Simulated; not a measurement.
# Magnetic state of Eu4Bi2O from several starts, part 2 of 2

Aim: find out whether Eu4Bi2O carries moments, and which collinear order costs least.

Plane-wave spin-polarised DFT; first run at PBEsol with U = 7.8 eV on Eu f; each input names its own settings.

So far. Step 2 (Order 1, typed as ferro ++++): The run ends ferromagnetic, with moments up to 6.87 μB. Step 3 (Order 2, typed as antiferro +−+−): The run ends antiferromagnetic, with moments up to 6.87 μB, 4.47 meV an atom above the first run in free energy.

In doubt: couplings from runs with rigid moments are approximate, which bears on exchange couplings and what follows from them.

### Step 4. Order 3, typed as antiferro ++−−

Level of this step: PBEsol with U = 7.8 eV on Eu f; plane-wave spin-polarised DFT, collinear, default PAW files, self-consistent single point.

The density is converged from the given moments; the state reached depends on that start.

Input file input.yaml:

```yaml
crystal:
  lattice:
    - [-2.46710267, 2.46710267, 8.5716841]
    - [2.46710267, -2.46710267, 8.5716841]
    - [2.46710267, 2.46710267, -8.5716841]
  atoms:
    - { symbol: Eu, position: [0.0, 0.5, 0.5], spin: 7.0 }
    - { symbol: Eu, position: [0.5, 0.0, 0.5], spin: 7.0 }
    - { symbol: Eu, position: [0.83585341, 0.83585341, 0.0], spin: -7.0 }
    - { symbol: Eu, position: [0.16414659, 0.16414659, 0.0], spin: -7.0 }
    - { symbol: Bi, position: [0.63973925, 0.63973925, 0.0] }
    - { symbol: Bi, position: [0.36026075, 0.36026075, 0.0] }
    - { symbol: O, position: [0.0, 0.0, 0.0] }
magnetization:
  spin_polarized: true
kpoints:
  mp_grid: { grid: [12, 12, 12] }
hamiltonian:
  xc: pbesol
  hubbard:
    sites: [{ species: Eu, l: f, u_eff: 7.8 }]
    projectors: ortho-atomic
scf:
  occupations: { method: fermi_dirac, width: 0.05 }
  lower_state_search: "off"
checkpoint:
  write: ground.run
  compress: false
  write_wavefunctions: false
  write_every: 100000
```

Started as:

```console
> dft run input.yaml --threads 4 --pin off --max-ram 8192MiB --backend cpu --events-out ev --progress --plain --runs-dir out
```

Numbers of over 12 decimals in the logs are rounded to 6 here.

Output:

```text
[...]
Crystal: 7 atoms, lattice volume = 208.689 Å³
Basis set: ecut = 420 eV, 4105 PW (Γ), FFT grids on a1+a3, a2+a3, a3
Bands: 80, of which v1, the nominal top of the filled ones, is band 52 counted from 1 (51 counted from 0)
Symmetry: 16 space group operations
[...]
k-points: 163 of 1728
[...]
Starting moments: Σ|m| = 28 μB on 4 of 7 sites
[...]
Per-site moments (μB) at R_I (Å): [(6.736825, 1.017679851375), (6.736825, 1.017679851375), (-6.869115, 1.160785), (-6.869115, 1.160785), (0.00369347, 1.386849), (0.00369347, 1.386849), (-0.044311, 1.017679851375)]
Free energy (F): -59709.222733 eV
[...]
Internal energy: -59709.222469 eV  (E = F + TS)
E sigma→0 (E₀):  -59709.222601 eV
Entropy (-TS):   -0.000264 eV (-0.038 meV/atom)
Fermi energy:    10.832794 eV
[...]
Occupation matrices written to <dir>
[key lines of the parts left out:]
SCF converged after 13 iterations
Magnetization: -0.0013 μB (51.9994 up, 52.0006 down)
```

Wall time 56 s (4 threads of Intel Xeon 6975P-C (Granite Rapids), shared host); peak memory 4.2 GiB; 3.7 min of CPU time.

Site moment by atom:

```
atom  site moment (μB)
 Eu1              6.74
 Eu2              6.74
 Eu3             -6.87
 Eu4             -6.87
 Bi5              0.00
 Bi6              0.00
  O7             -0.04
```

The run ends antiferromagnetic, with moments up to 6.87 μB, 0.841 meV an atom above the first run in free energy.

### Step 5. Start 4: antiferro q=(0,0,1/2) +−+−+−+−

Wavevectors q are in fractions of the reciprocal vectors of the first cell as typed.

This order needs a doubled cell of 14 atoms.

input.yaml, the sections that differ from step 4:

```yaml
crystal:
  lattice:
    - [-2.46710267, 2.46710267, 8.5716841]
    - [2.46710267, -2.46710267, 8.5716841]
    - [4.93420534, 4.93420534, -17.1433682]
  atoms:
    - { symbol: Eu, position: [0.0, 0.5, 0.25], spin: 7.0 }
    - { symbol: Eu, position: [0.0, 0.5, 0.75], spin: -7.0 }
    - { symbol: Eu, position: [0.5, 0.0, 0.25], spin: 7.0 }
    - { symbol: Eu, position: [0.5, 0.0, 0.75], spin: -7.0 }
    - { symbol: Eu, position: [0.83585341, 0.83585341, 0.0], spin: 7.0 }
    - { symbol: Eu, position: [0.83585341, 0.83585341, 0.5], spin: -7.0 }
    - { symbol: Eu, position: [0.16414659, 0.16414659, 0.0], spin: 7.0 }
    - { symbol: Eu, position: [0.16414659, 0.16414659, 0.5], spin: -7.0 }
    - { symbol: Bi, position: [0.63973925, 0.63973925, 0.0] }
    - { symbol: Bi, position: [0.63973925, 0.63973925, 0.5] }
    - { symbol: Bi, position: [0.36026075, 0.36026075, 0.0] }
    - { symbol: Bi, position: [0.36026075, 0.36026075, 0.5] }
    - { symbol: O, position: [0.0, 0.0, 0.0] }
    - { symbol: O, position: [0.0, 0.0, 0.5] }
kpoints:
  mp_grid: { grid: [12, 12, 6] }
# magnetization, hamiltonian, scf, checkpoint: as in step 4
```

Output:

```text
basis.fft_grid_basis auto: the FFT boxes are laid along the combinations [[1, 1, 1], [0, 1, 0], [-1, 1, 0]] of the cell's own vectors, 6.978, 9.255 and 6.978 Å long. The dense box has 48×64×48 points. Along the cell's own vectors, as sized, it would have 64×64×125, 3.47 times as many. Of the 4 symmetry operations that the crystal satisfies within crystal.symmetry.tolerance (time reversal apart; of a slab, those that  [...]
Engine: dft, x86_64-unknown-linux-gnu
Pseudopotentials: kind: paw
[...]
with nothing else changed it takes a maximum of at least 9.89 GiB, with nothing to spare, and 10.88 GiB leaves up to a tenth: --max-ram 10.88GiB where that set the maximum, else more of the term that did, and with no share typed, where 10.88 GiB is over 0.88 of the host's memory or its container's limit, a share of 0.88 or more that holds the maximum too (--max-ram-frac F), where one does; The budget is ten elevenths [...]
```

Wall time 8.5 s (4 threads); peak memory 3.9 GiB.

The input was rejected at the start.

The program's message: “Error: memory limit exceeded: the `cold-start seed` phase needs 9.88 GiB against the run's memory maximum of 8.00 GiB; largest carriers: wavefunctions 5.95 GiB, hubbard atomic tables 3.37 GiB, unmodel …”

The program's reason: memory limit exceeded: the `cold-start seed` phase needs 9.88 GiB against the run's memory maximum of 8.00 GiB.

### Step 6. Ranking

Lowest of the starts tried; no proof of the ground state. Ranking, by row:

```csv
typed order,final state,order kept,energy over the lowest (meV an atom),energy (meV a magnetic atom),largest moment (μB),net moment (μB a cell),atoms
ferro ++++,ferromagnetic,yes,0,0,6.866,28,7
antiferro ++--,antiferromagnetic,yes,0.841,1.471,6.869,-0.001,7
antiferro +-+-,antiferromagnetic,yes,4.472,7.826,6.869,0,7
```

### Step 7. Against a Heisenberg model

Couplings from a run on the lowest state (rigid moments), the nearest shells, then any above a tenth of the largest J:

| pair | distance (Å) | mean J (meV) | range within the shell (meV) |
| --- | --- | --- | --- |
| Eu–Eu | 3.49 | 1.76 | 0 |
| Eu–Eu | 3.74 | 0.934 | 0 |
| Eu–Eu | 4.56 | 0.0527 | 0 |
| Eu–Eu | 4.93 | -0.00608 | 0.21 |
| Eu–Eu | 5.63 | -0.0850 | 0 |
| Eu–Eu | 6.19 | -0.107 | 0 |
| Eu–Eu | 6.26 | -0.234 | 0 |
| Eu–Eu | 6.98 | -0.200 | 0.46 |

With E = −Σ J e·e over ordered pairs, summed pair by pair out to 10.60 Å, the orders cost (meV a magnetic atom):

```csv
typed order,self-consistent,from the couplings
ferro ++++,0.0,0.0
antiferro ++--,1.5,3.6
antiferro +-+-,7.8,9.0
```

### Step 8. Summary of results

| Property | Result |
| --- | --- |
| lowest state found | ferromagnetic (typed ferro ++++) |
| largest site moment in that state | 6.87 μB |
| net moment a cell in that state | 28 μB |
| next state | antiferromagnetic, 1.47 meV a magnetic atom higher |

What this shows: Of the runs that finished, the ferromagnetic state from the start «ferro ++++» lies lowest, with moments up to 6.87 μB, 1.5 meV a magnetic atom below the next, an antiferromagnetic state. The two lowest states lie so close that the mesh, the functional or spin–orbit coupling could swap them. The moments on Eu change by no more than 1 % between the orders, so they keep their size. A coupling run on the lowest state with moments reads a negative rotation (-12 meV a cell at q = (0.00, -0.50, 0.00) of its cell, a point of a coarse mesh), so another order, collinear or not, may lie lower; for orders in the ranking the self-consistent energies outweigh this reading. The couplings rank the orders as the self-consistent runs do; the largest miss is 2.11 meV, on an order at 1.47 meV. Not in the ranking, since the run did not finish: «antiferro q=(0,0,1/2) +−+−+−+−».

To bear in mind: Only 3 distinct collinear end states were compared; further patterns, canted and longer-period orders are not in the ranking. The cell is a computed entry of a database, at its computed volume; whether it is the phase that this substance takes at low temperature was not checked, so the results belong to this structure alone. The program's own search for lower states was off in the run that this rests on. The 4f shell is half filled, so it carries no orbital moment to first order.

[Logs and program files are shortened in this print: banners, set-up blocks, solver, clock and traceback lines can be left out without a mark of their own.]

[Logs are printed without paths, hosts, clocks, repeated set-up lines and the standing remarks that a program may print on its own settings, such as how far it seeks lower states.]

[Hosts, paths, dates, database ids (printed as entryN), source tags and the programs' standing remarks are cut or masked in the printed files.]

[Where a cell is said to come from a database of computed structures, the database is the Materials Project.]
